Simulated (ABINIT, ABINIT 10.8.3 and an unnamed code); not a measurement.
**TaAlO4 (Cmmm): one GW calculation in two programs**

Wanted: a cross-check of GW on TaAlO4 (Cmmm) between programs and kinds of potentials.

Calculated with ABINIT 10.8.3 and the unnamed code; LDA and many-body steps on it, plane waves.

**1. Set-up**

Symmetry: Cmmm, No. 65, orthorhombic system. The conventional cell has a = 6.449 Å, b = 6.560 Å, c = 3.014 Å, α = 90.00°, β = 90.00°, γ = 90.00°. Nearest to Ta lie 6 O at 1.99 to 2.00 Å. Nearest to Al lie 6 O at 1.95 to 1.96 Å. O has 2 Al at 1.95 Å and 1 Ta at 1.99 Å nearest. Nearest to O lie 1 Al at 1.96 Å and 2 Ta at 2.00 Å. Farther neighbours and most contacts between anions are not listed.

The cell and positions are those that the Materials Project relaxed with its own functionals (PBE, PBE+U or r2SCAN), kept fixed. Spin-orbit coupling is left out unless a step names it.

**2. Empty states on the mesh, 2×2×4 mesh, 131 bands**

This step: ABINIT 10.8.3; DFT, LDA, plane waves, norm-conserving pseudopotentials.

The sums over transitions need many empty states on a uniform mesh; this step solves for them.

File run.abi:

```
acell 3*1.0 Angstrom
rprim 
  3.224356000000 -3.279989000000 0.000000000000
  3.224356000000 3.279989000000 0.000000000000
  0.000000000000 0.000000000000 3.013948000000
ntypat 3
znucl 73 13 8
natom 6
typat 1 2 3 3 3 3
xred 
  0.000000000000 0.000000000000 0.000000000000
  0.500000000000 0.500000000000 0.500000000000
  0.691802000000 0.691802000000 0.000000000000
  0.798437000000 0.201563000000 0.500000000000
  0.201563000000 0.798437000000 0.500000000000
  0.308198000000 0.308198000000 0.000000000000
pp_dirpath "pseudos"
pseudos "Ta.upf, Al.upf, O.upf"
ecut 36
ngkpt 2 2 4
nshiftk 1
shiftk 0 0 0
kptopt 1
chksymbreak 0
irdden 1
istwfk *1
nband 131
prtvol 0
optdriver 6
gwr_task "HDIAGO"
paral_kgb 0
occopt 1
indata_prefix "in"
outdata_prefix "out"
tmpdata_prefix "tmp"
```

The run is started by

```console
OMP_NUM_THREADS=1 mpirun -n 4 abinit run.abi > log
```

Output:

```text
.Version 10.8.3 of ABINIT. v10.8.2 released Aug 2026.

 Symmetries : space group Cm m m (# 65); Bravais oC (1-face-center ortho.)
[... echo of the input left out ...]
== DATASET  1 ==================================================================
-   mpi_nproc: 4, omp_nthreads: 1 (-1 if OMP is not activated)

--- !DatasetInfo
iteration_state: {dtset: 1, }
dimensions: {natom: 6, nkpt: 9, mband: 131, nsppol: 1, nspinor: 1, nspden: 1, mpw: 4468, }
cutoff_energies: {ecut:  36.0, pawecutdg:  -1.0, }
[...]
Direct band gap semiconductor
 Fundamental gap:     1.715 (eV)
   VBM:     5.606 (eV) at k: [ 0.0000E+00,  0.0000E+00,  0.0000E+00]
   CBM:     7.321 (eV) at k: [ 0.0000E+00,  0.0000E+00,  0.0000E+00]
 Direct gap:         1.715 (eV) at k: [ 0.0000E+00,  0.0000E+00,  0.0000E+00]

== END DATASET(S) ==============================================================
================================================================================

 -outvars: echo values of variables after computation  --------
           etotal      0.0000000000E+00
            nband         131
             nkpt           9
          spgroup          65
 [... the other variables as echoed above ...]

 Calculation completed.
```

Wall time 2.2 min (4 MPI ranks of Intel Xeon Platinum 8488C (Sapphire Rapids), shared host); peak memory 4.5 GiB; 8.9 min of CPU time.

Numbers from this step:

```yaml
gap: 1.715 eV
k_of_the_valence_top: 0, 0, 0
k_of_the_conduction_bottom: 0, 0, 0
least_direct_gap: 1.715 eV
k_points_computed: 9
lowest_point_of_the_top_converged_band_above_the_valence_top: 69.2128 eV
```

On this mesh the gap is 1.715 eV.

The density comes from a self-consistent run that is not shown.

**3. Screening, 2×2×4 mesh, 62 bands, screening to 114.3 eV**

The RPA dielectric matrix is built and inverted for each q.

This step: RPA screening on LDA, plane waves, norm-conserving pseudopotentials.

run.abi, as its differences from that of step 2:

```diff
@@ -24,10 +24,11 @@
 chksymbreak 0
-irdden 1
 istwfk *1
-nband 131
-prtvol 0
-optdriver 6
-gwr_task "HDIAGO"
-paral_kgb 0
 occopt 1
+irdwfk 1
+optdriver 3
+nband 62
+ecuteps 4.2
+inclvkb 2
+awtr 1
+symchi 1
 indata_prefix "in"
```

Output:

```text
.Version 10.8.3 of ABINIT. v10.8.2 released Aug 2026.

 Symmetries : space group Cm m m (# 65); Bravais oC (1-face-center ortho.)
[... echo of the input left out ...]
== DATASET  1 ==================================================================
-   mpi_nproc: 4, omp_nthreads: 1 (-1 if OMP is not activated)

--- !DatasetInfo
iteration_state: {dtset: 1, }
dimensions: {natom: 6, nkpt: 9, mband: 62, nsppol: 1, nspinor: 1, nspden: 1, mpw: 4468, }
cutoff_energies: {ecut:  36.0, pawecutdg:  -1.0, }
electrons: {nelect:   4.00000000E+01, charge:   0.00000000E+00, occopt:   1.00000000E+00, tsmear:   1.00000000E-02, }

 SCREENING: Calculation of the susceptibility and dielectric matrices

 Based on a program developped by R.W. Godby, V. Olevano, G. Onida, and L. Reining.
 Incorporated in ABINIT by V. Olevano, G.-M. Rignanese, and M. Torrent.
.Using double precision arithmetic ; gwpc =  8

[... cell and pseudopotentials left out ...]
--------------------------------------------------------------------------------

 ==== K-mesh for the wavefunctions ====
 Number of points in the irreducible wedge :     9
[... list of points left out ...]
 Together with  8 symmetry operations and time-reversal symmetry
 yields    16 points in the full Brillouin Zone.

 ==== Q-mesh for the screening function ====
 Number of points in the irreducible wedge :     9
[... list of points left out ...]
 Together with  8 symmetry operations and time-reversal symmetry
 yields    16 points in the full Brillouin Zone.

 setmesh: FFT mesh size selected  =    32x   32x   24
          total number of points  =        24576

 vcoul_init : cutoff-mode = AUXILIARY_FUNCTION
 q-points for optical limit:   1
     1)      0.000010    0.000020    0.000030

- screening: taking advantage of time-reversal symmetry
- Maximum band index for partially occupied states nbvw = 20
- Remaining bands to be divided among processors   nbcw = 42
- Number of bands treated by each node ~10

 Number of electrons calculated from density =   40.0000; Expected =   40.0000
 average of density, n =  0.092978
 r_s =    1.3693
 omega_plasma =   29.4135 [eV]

 calculating chi0 at frequencies [eV] :
  1    0.000000E+00    0.000000E+00
  2    0.000000E+00    2.941350E+01

--------------------------------------------------------------------------------
  q-point number  1        q = ( 0.000000, 0.000000, 0.000000) [r.l.u.]
--------------------------------------------------------------------------------
[... chi0 elements left out ...]
 For q-point:  0.000010 0.000020 0.000030
  dielectric constant =   5.4632
  dielectric constant without local fields =   5.8556

  Average fulfillment of the sum rule on Im[epsilon] for q-point    1 :     43.72  [%]
[... wings left out ...]
  q-point number  2        q = ( 0.500000, 0.000000, 0.000000) [r.l.u.]
--------------------------------------------------------------------------------
[... chi0 elements left out ...]
  Average fulfillment of the sum rule on Im[epsilon] for q-point    2 :     56.78  [%]

 [... 7 further q-points ...]
```

Run time: 23 s. Hardware: 4 MPI ranks; peak memory 0.97 GiB.

This step gave:

```yaml
eps_infinity_with_local_fields_on_this_mesh_along_the_program_s_q_direction: 5.463
the_same_without_local_fields: 5.856
plasma_frequency: 29.41 eV
plane_waves_in_the_screening_matrix: 181
```

Local fields lower ε∞ by 7 %. On a Γ-centred mesh this coarse the value itself is usually too large, while a short band sum pulls it down.

**4. ABINIT, norm-conserving, Godby-Needs plasmon pole**

The self-energy is evaluated for the states that the input lists, and the levels follow from it, in one-shot runs by the linearised quasiparticle equation.

This step: G0W0 on LDA, plane waves, norm-conserving pseudopotentials.

run.abi, as its differences from that of step 3:

```diff
@@ -27,8 +27,15 @@
 irdwfk 1
-optdriver 3
+optdriver 4
 nband 62
+gwcalctyp 0
+ecutsigx 36
+symsigma 1
+nkptgw 1
+kptgw 
+  0.0000000000 0.0000000000 0.0000000000
+bdgw 
+  19 22
 ecuteps 4.2
-inclvkb 2
-awtr 1
-symchi 1
+irdscr 1
+ppmodel 1
 indata_prefix "in"
```

Output:

```text
.Version 10.8.3 of ABINIT. v10.8.2 released Aug 2026.

 Symmetries : space group Cm m m (# 65); Bravais oC (1-face-center ortho.)
[... echo of the input left out ...]
== DATASET  1 ==================================================================
-   mpi_nproc: 4, omp_nthreads: 1 (-1 if OMP is not activated)

--- !DatasetInfo
iteration_state: {dtset: 1, }
dimensions: {natom: 6, nkpt: 9, mband: 62, nsppol: 1, nspinor: 1, nspden: 1, mpw: 4468, }
cutoff_energies: {ecut:  36.0, pawecutdg:  -1.0, }
electrons: {nelect:   4.00000000E+01, charge:   0.00000000E+00, occopt:   1.00000000E+00, tsmear:   1.00000000E-02, }

 SIGMA: Calculation of the GW corrections

 Based on a program developped by R.W. Godby, V. Olevano, G. Onida, and L. Reining.
 Incorporated in ABINIT by V. Olevano, G.-M. Rignanese, and M. Torrent.
.Using double precision arithmetic ; gwpc =  8

[... cell and pseudopotentials left out ...]
--------------------------------------------------------------------------------

 ==== K-mesh for the wavefunctions ====
 Number of points in the irreducible wedge :     9
[... list of points left out ...]
 Together with  8 symmetry operations and time-reversal symmetry
 yields    16 points in the full Brillouin Zone.

 ==== Q-mesh for screening function ====
 Number of points in the irreducible wedge :     9
[... list of points left out ...]
 Together with  8 symmetry operations and time-reversal symmetry
 yields    16 points in the full Brillouin Zone.

 vcoul_init : cutoff-mode = AUXILIARY_FUNCTION
 q-points for optical limit:   1
     1)      0.000010    0.000020    0.000030
 setmesh: FFT mesh size selected  =    48x   48x   32
          total number of points  =        73728

 Number of electrons calculated from density =   40.0000; Expected =   40.0000
 average of density, n =  0.092978
 r_s =    1.3693
 omega_plasma =   29.4135 [eV]

 === KS Band Gaps ===
  >>>> For spin  1
   Minimum direct gap =   1.7152 [eV], located at k-point      :   0.0000  0.0000  0.0000
   Fundamental gap    =   1.7152 [eV], Top of valence bands at :   0.0000  0.0000  0.0000
                                       Bottom of conduction at :   0.0000  0.0000  0.0000
 SIGMA fundamental parameters:
 PLASMON POLE MODEL  1
 number of plane-waves for SigmaX                 4431
 number of plane-waves for SigmaC and W            181
 number of plane-waves for wavefunctions          4431
 number of bands                                    62
 number of independent spin polarizations            1
 number of spinorial components                      1
 number of k-points in IBZ                           9
 number of q-points in IBZ                           9
 number of symmetry operations                       8
 number of k-points in BZ                           16
 number of q-points in BZ                           16
 number of frequencies for dSigma/dE                 9
 frequency step for dSigma/dE [eV]                0.25
 number of omega for Sigma on real axis              0
 max omega for Sigma on real axis  [eV]           0.00
 zcut for avoiding poles [eV]                     0.10

 EPSILON^-1 parameters (SCR file):
 dimension of the eps^-1 matrix on file            181
 dimension of the eps^-1 matrix used               181
 number of plane-waves for wavefunctions          4431
 number of bands                                    62
 number of q-points in IBZ                           9
 number of frequencies                               2
 number of real frequencies                          1
 number of imag frequencies                          1

 matrix elements of self-energy operator (all in [eV])

 Perturbative Calculation

--- !SelfEnergy_ee
iteration_state: {dtset: 1, }
kpoint     : [   0.000,    0.000,    0.000, ]
spin       : 1
KS_gap     :    1.715
QP_gap     :    3.635
Delta_QP_KS:    1.920
data: !SigmaeeData |
     Band     E0 <VxcDFT>   SigX SigC(E0)      Z dSigC/dE  Sig(E)    E-E0       E
       19   5.090 -20.555 -25.782   5.113   0.792  -0.263 -20.645  -0.090   4.999
       20   5.606 -20.128 -25.365   5.259   0.783  -0.277 -20.111   0.017   5.623
       21   7.321 -15.462  -9.539  -3.584   0.828  -0.208 -13.525   1.937   9.258
       22   9.624 -17.052 -10.495  -3.846   0.819  -0.221 -14.832   2.219  11.843

== END DATASET(S) ==============================================================
================================================================================

 -outvars: echo values of variables after computation  --------
           etotal      0.0000000000E+00
            nband          62
             nkpt           9
          spgroup          65
 [... the other variables as echoed above ...]

 Calculation completed.
```

It took 3.9 s on 4 MPI ranks; peak memory 0.66 GiB.

This step gave:

```yaml
g0w0_gap_on_the_points_computed: 3.635 eV
starting_gap_on_the_mesh: 1.715 eV
k_of_the_valence_top: 0, 0, 0
k_of_the_conduction_bottom: 0, 0, 0
z_at_the_valence_top: 0.783
z_at_the_conduction_bottom: 0.828
least_direct_g0w0_gap_on_the_computed_points: 3.635 eV
```

The gap on the mesh goes from 1.72 eV to 3.63 eV, a correction of +1.92 eV.

**5. Screening, 2×2×4 mesh, 62 bands, screening to 114.3 eV**

This step: RPA screening on LDA, plane waves, norm-conserving pseudopotentials.

run.abi, as its differences from that of step 4:

```diff
@@ -27,15 +27,14 @@
 irdwfk 1
-optdriver 4
+optdriver 3
 nband 62
-gwcalctyp 0
-ecutsigx 36
-symsigma 1
-nkptgw 1
-kptgw 
-  0.0000000000 0.0000000000 0.0000000000
-bdgw 
-  19 22
 ecuteps 4.2
-irdscr 1
-ppmodel 1
+inclvkb 2
+awtr 1
+symchi 1
+gwcalctyp 2
+nfreqre 16
+freqremax 40 eV
+nfreqim 8
+spmeth 1
+nomegasf 120
 indata_prefix "in"
```

Output:

```text
.Version 10.8.3 of ABINIT. v10.8.2 released Aug 2026.

 Symmetries : space group Cm m m (# 65); Bravais oC (1-face-center ortho.)
[... echo of the input left out ...]
== DATASET  1 ==================================================================
-   mpi_nproc: 4, omp_nthreads: 1 (-1 if OMP is not activated)

--- !DatasetInfo
iteration_state: {dtset: 1, }
dimensions: {natom: 6, nkpt: 9, mband: 62, nsppol: 1, nspinor: 1, nspden: 1, mpw: 4468, }
cutoff_energies: {ecut:  36.0, pawecutdg:  -1.0, }
electrons: {nelect:   4.00000000E+01, charge:   0.00000000E+00, occopt:   1.00000000E+00, tsmear:   1.00000000E-02, }

 SCREENING: Calculation of the susceptibility and dielectric matrices

 Based on a program developped by R.W. Godby, V. Olevano, G. Onida, and L. Reining.
 Incorporated in ABINIT by V. Olevano, G.-M. Rignanese, and M. Torrent.
.Using double precision arithmetic ; gwpc =  8

[... cell and pseudopotentials left out ...]
--------------------------------------------------------------------------------

 ==== K-mesh for the wavefunctions ====
 Number of points in the irreducible wedge :     9
[... list of points left out ...]
 Together with  8 symmetry operations and time-reversal symmetry
 yields    16 points in the full Brillouin Zone.

 ==== Q-mesh for the screening function ====
 Number of points in the irreducible wedge :     9
[... list of points left out ...]
 Together with  8 symmetry operations and time-reversal symmetry
 yields    16 points in the full Brillouin Zone.

 setmesh: FFT mesh size selected  =    32x   32x   24
          total number of points  =        24576

 vcoul_init : cutoff-mode = AUXILIARY_FUNCTION
 q-points for optical limit:   1
     1)      0.000010    0.000020    0.000030

- screening: taking advantage of time-reversal symmetry
- Maximum band index for partially occupied states nbvw = 20
- Remaining bands to be divided among processors   nbcw = 42
- Number of bands treated by each node ~10

 Number of electrons calculated from density =   40.0000; Expected =   40.0000
 average of density, n =  0.092978
 r_s =    1.3693
 omega_plasma =   29.4135 [eV]

 calculating chi0 at frequencies [eV] :
  1    0.000000E+00    0.000000E+00
  2    2.666667E+00    0.000000E+00
  3    5.333333E+00    0.000000E+00
[...]
23    0.000000E+00    7.491107E+01
 24    0.000000E+00    1.054756E+02

--------------------------------------------------------------------------------
  q-point number  1        q = ( 0.000000, 0.000000, 0.000000) [r.l.u.]
--------------------------------------------------------------------------------
[... chi0 elements left out ...]
  [... further frequencies ...]

 No. of calculated frequencies >  15, stop printing
 For q-point:  0.000010 0.000020 0.000030
  dielectric constant =   5.4959
  dielectric constant without local fields =   5.8929

  Average fulfillment of the sum rule on Im[epsilon] for q-point    1 :     43.72  [%]
[... wings left out ...]
  q-point number  2        q = ( 0.500000, 0.000000, 0.000000) [r.l.u.]
--------------------------------------------------------------------------------
[... chi0 elements left out ...]
  [... further frequencies ...]

 No. of calculated frequencies >  15, stop printing
  Average fulfillment of the sum rule on Im[epsilon] for q-point    2 :     56.78  [%]

 [... 7 further q-points ...]
```

It took 28 s on 4 MPI ranks; peak memory 1.2 GiB; 1.9 min of CPU time.

Numbers from this step:

| Item | Value |
| --- | --- |
| ε∞ with local fields, on this mesh, along the program's q direction | 5.496 |
| the same without local fields | 5.893 |
| plasma frequency | 29.41 eV |
| plane waves in the screening matrix | 181 |

[end of part 1 of 2]

[Paths, hosts, dates, memory and timing lines, banners, echoed tables and standing remarks are left out of the program output.]

[Logs are printed without paths, hosts, clocks, repeated set-up lines and the standing remarks that a program may print on its own settings, such as how far it seeks lower states.]

[Runs of the session that timed out or met a known fault of the program may be left out.]

[Hosts, paths, dates, database ids (printed as entryN), source tags and the programs' standing remarks are cut or masked in the printed files.]

[G0W0 gaps are taken among the corrected bands and points alone; a level outside them can change the order at an edge.]

[Where the unnamed code stands beside ABINIT at settings called matched, ABINIT's density can come from a denser mesh and the files from another edition; pairs whose starting gaps differed by over 0.03 eV were left out, so agreement reads better than it is.]
